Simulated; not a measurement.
# SiC (P6_3mc): the gap up the ladder of methods, part 2 of 2

Aim: the gap of SiC (P6_3mc) at several levels of theory on one structure, with the time that each takes.

Density functionals, hybrids and G0W0, plane waves, PAW. Known limits of the many-body steps: finite bands, screening cutoff and k mesh; no spin-orbit coupling in G0W0.

So far. Step 5 (PBE0 on the 6×6×2 mesh): Over mesh and listed points the gap is 3.379 eV, from k = Γ to k = (0.500, 0.000, 0.000). The least direct gap found is 4.594 eV, at k = (0.500, 0.000, 0.000). PBE0 against HSE06: 3.379 − 2.658 = +0.721 eV, with the same mesh, files and cutoff, and both edges at the same k points. Step 6 (G0W0@r2SCAN, 6×6×2 mesh, 907 empty bands, screening to …): Over 10 of 14 irreducible mesh points the G0W0 gap is 2.814 eV, from k = Γ to k = (0.000, -0.500, 0.000).

In doubt: masses and optical values from hybrid runs of this build are listed as unsure (steps 7, 8), which bears on the screening that GW takes from such a start.

## Step 7: G0W0@HSE06, 6×6×2 mesh, 907 empty bands, screening to 180 eV

This step: G0W0 on HSE06, plane waves, PAW.

Input file input.yaml:

```yaml
crystal:
  lattice:
    - [3.079, 0.0, 0.0]
    - [-1.5395, 2.6664922183, 0.0]
    - [0.0, 0.0, 20.146]
  atoms:
    - { symbol: Si, position: [0.3333333333, 0.6666666667, 0.25] }
    - { symbol: Si, position: [0.6666666667, 0.3333333333, 0.75] }
    - { symbol: Si, position: [0.3333333333, 0.6666666667, 0.625] }
    - { symbol: Si, position: [0.6666666667, 0.3333333333, 0.125] }
    - { symbol: Si, position: [0.0, 0.0, 0.0] }
    - { symbol: Si, position: [0.0, 0.0, 0.5] }
    - { symbol: Si, position: [0.3333333333, 0.6666666667, 0.875] }
    - { symbol: Si, position: [0.6666666667, 0.3333333333, 0.375] }
    - { symbol: C, position: [0.3333333333, 0.6666666667, 0.969] }
    - { symbol: C, position: [0.6666666667, 0.3333333333, 0.469] }
    - { symbol: C, position: [0.0, 0.0, 0.094] }
    - { symbol: C, position: [0.0, 0.0, 0.594] }
    - { symbol: C, position: [0.3333333333, 0.6666666667, 0.344] }
    - { symbol: C, position: [0.6666666667, 0.3333333333, 0.844] }
    - { symbol: C, position: [0.3333333333, 0.6666666667, 0.719] }
    - { symbol: C, position: [0.6666666667, 0.3333333333, 0.219] }
kpoints:
  mp_grid: { grid: [6, 6, 2] }
hamiltonian:
  xc: hse06
scf:
  occupations: { method: fixed }
gw:
  n_empty_bands: 907
  ecut_chi: 180.0
  qp_bands: [v4, c4]
  qp_kpoints: band_edges
  screening: { model: contour_deformation }
```

Started as:

```
$ dft run input.yaml --threads 3 --pin off --max-ram 92160MiB --backend cuda --events-out ev --progress --plain --runs-dir out --devices 1 --max-vram 13GiB  # rebuilt from the run's record
```

Numbers of over 12 decimals in the logs are rounded to 6 here.

Output:

```text
GPUs: using 1 of 1 available (devices: 1).
[...]
GPU FFT provider: cuFFT
GPU libraries: cuBLAS 13.8.2, cuFFT 12.4.0, cuSOLVER 12.3.4
Crystal: 16 atoms, lattice volume = 165.401 Å³
Basis set: ecut = 420 eV, 3211 PW (Γ)
Bands: 48, of which v1, the nominal top of the filled ones, is band 32 counted from 1 (31 counted from 0)
Symmetry: 12 space group operations
[...]
k-points: 14 of 72
[...]
0    35     15.7500    -8.8482    -4.7646   -13.7250  0.8213    15.8623    15.8622  root
     0    36     16.0231    -8.7022    -4.8266   -13.6389  0.8195    16.1332    16.1331  root
[...]
13    33     13.5017    -6.7459    -4.2436   -11.0669  0.8334    13.5792    13.5791  root
    13    34     13.5017    -6.7459    -4.2436   -11.0669  0.8334    13.5792    13.5791  root
    13    35     13.8997    -7.0596    -4.3468   -11.4944  0.8315    13.9878    13.9877  root
    13    36     13.8997    -7.0596    -4.3468   -11.4944  0.8315    13.9878    13.9877  root
[key lines of the parts left out:]
Free energy (F): -7102.305699 eV
Fermi energy:    8.920275 eV
```

The job ended after 3.5 min (1 × NVIDIA H100 80GB HBM3 (shared by 6 runs) with 3 threads of AMD EPYC 7R13 (Zen 3), shared host; peak memory 4.2 GiB; 4.6 min of CPU time).

This step gave:

```
bands summed                                    : 939
RPA ε∞ on this mesh (eigenvalues)               : 5.627, 5.745, 5.745
plane waves in the screening matrix             : 927
G0W0 gap over the corrected points              : 3.028 eV
k of the valence top                            : 0, 0, 0
k of the conduction bottom                      : 0, -0.5, 0
starting gap on the mesh                        : 2.658 eV
Z at the valence top                            : 0.8122
Z at the conduction bottom                      : 0.8361
least direct G0W0 gap over the corrected points : 4.246 eV
```

Over 10 of 14 irreducible mesh points the G0W0 gap is 3.028 eV, from k = Γ to k = (0.000, -0.500, 0.000). The HSE06 gap of this run on the mesh is 2.658 eV. The two states that bound the G0W0 gap lie that far apart at the start, so the correction of the gap is 3.028 − 2.658 = +0.370 eV. G0W0@HSE06 against G0W0@r2SCAN with 939 bands: 3.028 − 2.814 = +0.214 eV. The runs also differ in plane-wave cutoff (500 eV and 420 eV), so how much of this comes from the start alone is not known.

## Step 8: G0W0@PBE0, 6×6×2 mesh, 907 empty bands, screening to 180 eV

This step: G0W0 on PBE0, plane waves, PAW.

Edit input.yaml of step 7 so:

```diff
@@ -25,3 +25,3 @@
 hamiltonian:
-  xc: hse06
+  xc: pbe0
 scf:
```

Output:

```text
GPUs: using 1 of 1 available (devices: 1).
[...]
GPU FFT provider: cuFFT
GPU libraries: cuBLAS 13.8.2, cuFFT 12.4.0, cuSOLVER 12.3.4
Crystal: 16 atoms, lattice volume = 165.401 Å³
Basis set: ecut = 420 eV, 3211 PW (Γ)
Bands: 48, of which v1, the nominal top of the filled ones, is band 32 counted from 1 (31 counted from 0)
Symmetry: 12 space group operations
[...]
k-points: 14 of 72
[...]
0    35     16.1174    -8.8437    -4.6620   -13.3600  0.8299    15.9718    15.9717  root
     0    36     16.3906    -8.6969    -4.7209   -13.2728  0.8285    16.2456    16.2455  root
[...]
13    33     13.8602    -6.7277    -4.1599   -10.6981  0.8415    13.6709    13.6707  root
    13    34     13.8602    -6.7277    -4.1599   -10.6981  0.8415    13.6709    13.6707  root
    13    35     14.2599    -7.0494    -4.2585   -11.1311  0.8397    14.0833    14.0831  root
    13    36     14.2599    -7.0494    -4.2585   -11.1311  0.8397    14.0833    14.0831  root
[key lines of the parts left out:]
Free energy (F): -7104.158041 eV
Fermi energy:    8.547298 eV
```

The job ended after 3.7 min (1 × NVIDIA H100 80GB HBM3 (shared by 6 runs) with 3 threads; peak memory 4.1 GiB).

Numbers from this step:

```
bands summed                                    : 939
RPA ε∞ on this mesh (eigenvalues)               : 5.234, 5.323, 5.323
plane waves in the screening matrix             : 927
G0W0 gap over the corrected points              : 3.193 eV
k of the valence top                            : 0, 0, 0
k of the conduction bottom                      : 0, -0.5, 0
starting gap on the mesh                        : 3.379 eV
Z at the valence top                            : 0.8210
Z at the conduction bottom                      : 0.8440
least direct G0W0 gap over the corrected points : 4.423 eV
```

Over 10 of 14 irreducible mesh points the G0W0 gap is 3.193 eV, from k = Γ to k = (0.000, -0.500, 0.000). The PBE0 gap of this run on the mesh is 3.379 eV. The two states that bound the G0W0 gap lie that far apart at the start, so the correction of the gap is 3.193 − 3.379 = −0.186 eV. G0W0@PBE0 against G0W0@HSE06 with 939 bands: 3.193 − 3.028 = +0.165 eV, with the same mesh, files and cutoffs, and both edges at the same k points. The program's warnings for this run: coarse exchange mesh.

## Step 9: All levels together

Each gap is the least one over the points named; times are wall times on shared hosts, not benchmarks. A G0W0 time includes the run's own self-consistent start. Runs with listed points see these and the mesh alone, so an edge that moves elsewhere is missed. Rows marked * are further runs, not shown as steps, whose inputs differ from the G0W0 step on the same start in the columns given; solver thresholds can differ too. Symmetry makes (0.500, 0.000, 0.000) and (0.000, -0.500, 0.000) one point.

| level | mesh | files, cutoff | bands summed, screening | points | gap (eV) | valence top | conduction bottom | least direct gap (eV) | time |
| --- | --- | --- | --- | --- | --- | --- | --- | --- | --- |
| LDA | 12×12×2 | soft_2 PAW, 420 eV | - | mesh and listed points | 1.736 | Γ | (0.500, 0.000, 0.000) | 2.831 | 4.4 s |
| r2SCAN | 12×12×2 | soft_2 PAW, 500 eV | - | mesh and path | 2.139 | Γ | (0.500, 0.000, 0.000) | 3.287 | 17 s |
| HSE06 | 6×6×2 | soft_2 PAW, 420 eV | - | mesh and listed points | 2.658 | Γ | (0.500, 0.000, 0.000) | 3.865 | 39 s |
| PBE0 | 6×6×2 | soft_2 PAW, 420 eV | - | mesh and listed points | 3.379 | Γ | (0.500, 0.000, 0.000) | 4.594 | 45 s |
| G0W0@r2SCAN* | 6×6×2 | soft_2 PAW, 500 eV | 181, 54 eV | 10 of 14 irreducible mesh points | 2.409 | Γ | (0.000, -0.500, 0.000) | 3.680 | 39 s |
| G0W0@r2SCAN* | 6×6×2 | soft_2 PAW, 500 eV | 453, 108 eV | 10 of 14 irreducible mesh points | 2.668 | Γ | (0.000, -0.500, 0.000) | 3.894 | 57 s |
| G0W0@r2SCAN | 6×6×2 | soft_2 PAW, 500 eV | 939, 180 eV | 10 of 14 irreducible mesh points | 2.814 | Γ | (0.000, -0.500, 0.000) | 4.019 | 2.9 min |
| G0W0@r2SCAN* | 6×6×1 | soft_2 PAW, 500 eV | 453, 108 eV | 5 of 7 irreducible mesh points | 2.671 | Γ | (0.000, -0.500, 0.000) | 3.894 | 22 s |
| G0W0@HSE06 | 6×6×2 | soft_2 PAW, 420 eV | 939, 180 eV | 10 of 14 irreducible mesh points | 3.028 | Γ | (0.000, -0.500, 0.000) | 4.246 | 3.5 min |
| G0W0@PBE0 | 6×6×2 | soft_2 PAW, 420 eV | 939, 180 eV | 10 of 14 irreducible mesh points | 3.193 | Γ | (0.000, -0.500, 0.000) | 4.423 | 3.7 min |

## Step 10: What came out

```json
{"LDA, over mesh and listed points": "1.736 eV", "r2SCAN, over mesh and path": "2.139 eV", "HSE06, over mesh and listed points": "2.658 eV", "PBE0, over mesh and listed points": "3.379 eV", "G0W0@r2SCAN (939 bands, 6×6×2), over 10 of 14 irreducible mesh points": "2.814 eV", "G0W0@HSE06, over 10 of 14 irreducible mesh points": "3.028 eV", "G0W0@PBE0, over 10 of 14 irreducible mesh points": "3.193 eV", "known limits": "finite bands, screening cutoff and k mesh; no spin-orbit coupling in G0W0"}
```

**Reading.** The rows run from 1.736 eV (LDA) to 3.379 eV (PBE0). They differ in mesh, plane-wave cutoff, bands and screening cutoff of G0W0 and the points over which the gap was sought as well as in level, so only pairs that share these are like for like. PBE0 against HSE06: 3.379 − 2.658 = +0.721 eV, with the same mesh, files and cutoff, and both edges at the same k points. G0W0@PBE0 against G0W0@HSE06 with 939 bands: 3.193 − 3.028 = +0.165 eV, with the same mesh, files and cutoffs, and both edges at the same k points. G0W0@r2SCAN (939 bands, 6×6×2) moves the gap of its own start on the mesh by 2.814 − 2.136 = +0.678 eV, between the same two levels. Both edges that r2SCAN shows over mesh and path lie at k points where levels were corrected. Levels at other points were not corrected, so a lower G0W0 gap elsewhere in the zone is not ruled out. G0W0@HSE06 moves the gap of its own start on the mesh by 3.028 − 2.658 = +0.370 eV, between the same two levels. Both edges that HSE06 shows over mesh and listed points lie at k points where levels were corrected. Levels at other points were not corrected, so a lower G0W0 gap elsewhere in the zone is not ruled out. G0W0@PBE0 moves the gap of its own start on the mesh by 3.193 − 3.379 = −0.186 eV, between the same two levels. Both edges that PBE0 shows over mesh and listed points lie at k points where levels were corrected. Levels at other points were not corrected, so a lower G0W0 gap elsewhere in the zone is not ruled out. For G0W0@r2SCAN: from 181 bands and 54 eV to 939 bands and 180 eV the gap moves by 2.814 − 2.409 = +0.405 eV (rung by rung 2.409, 2.668, 2.814 eV); bands and screening cutoff rise together, so their parts are not told apart. A line in one over the bands through the two highest rungs gives 2.814 + (2.814 − 2.668) × 453 / (939 − 453) = 2.950 eV, and through the pair below 2.668 + (2.668 − 2.409) × 181 / (453 − 181) = 2.840 eV. The two differ by 0.110 eV, not under the 0.030 eV asked, so the law does not hold well over these rungs and the limit is not known. The other G0W0 rows are shown at one basis each (939 bands), so their distance from the limit is not known here. With the 6×6×1 mesh in place of the 6×6×2 mesh and all else as in the G0W0@r2SCAN row with 453 bands, the gap differs by 2.671 − 2.668 = +0.003 eV, and that of the start by 2.136 − 2.136 = +0.000 eV. For G0W0@PBE0: the program's warnings for this run: coarse exchange mesh. The G0W0 runs are scalar-relativistic. G0W0@r2SCAN runs of this series with other atomic data on the same mesh, not shown as steps, give 2.871 eV (hard PAW, 820 eV, 1376 bands, screening to 234 eV); where bands and cutoffs differ too, the part of the files is not isolated.

[Paths, hosts, dates, memory and timing lines, banners, echoed tables and standing remarks are left out of the program output.]

[Logs are printed without paths, hosts, clocks, repeated set-up lines and the standing remarks that a program may print on its own settings, such as how far it seeks lower states.]

[Runs of the session that timed out or met a known fault of the program may be left out.]

[Cells called generated may have been cut or substituted from an entry of the Crystallography Open Database or the Materials Project.]

[Hosts, paths, dates, database ids (printed as entryN), source tags and the programs' standing remarks are cut or masked in the printed files.]

[Where an RPA ε∞ is given, it is that of the G0W0 mesh and is not shown converged in it. Names of k-points follow the symmetry that the program found, which can be lower than the space group named. Band edges on a path are those of the sampled points; other points can move an edge, and change direct to indirect where valleys lie close.]

[Hybrid gaps are those of their k-mesh and are not shown converged in it.]
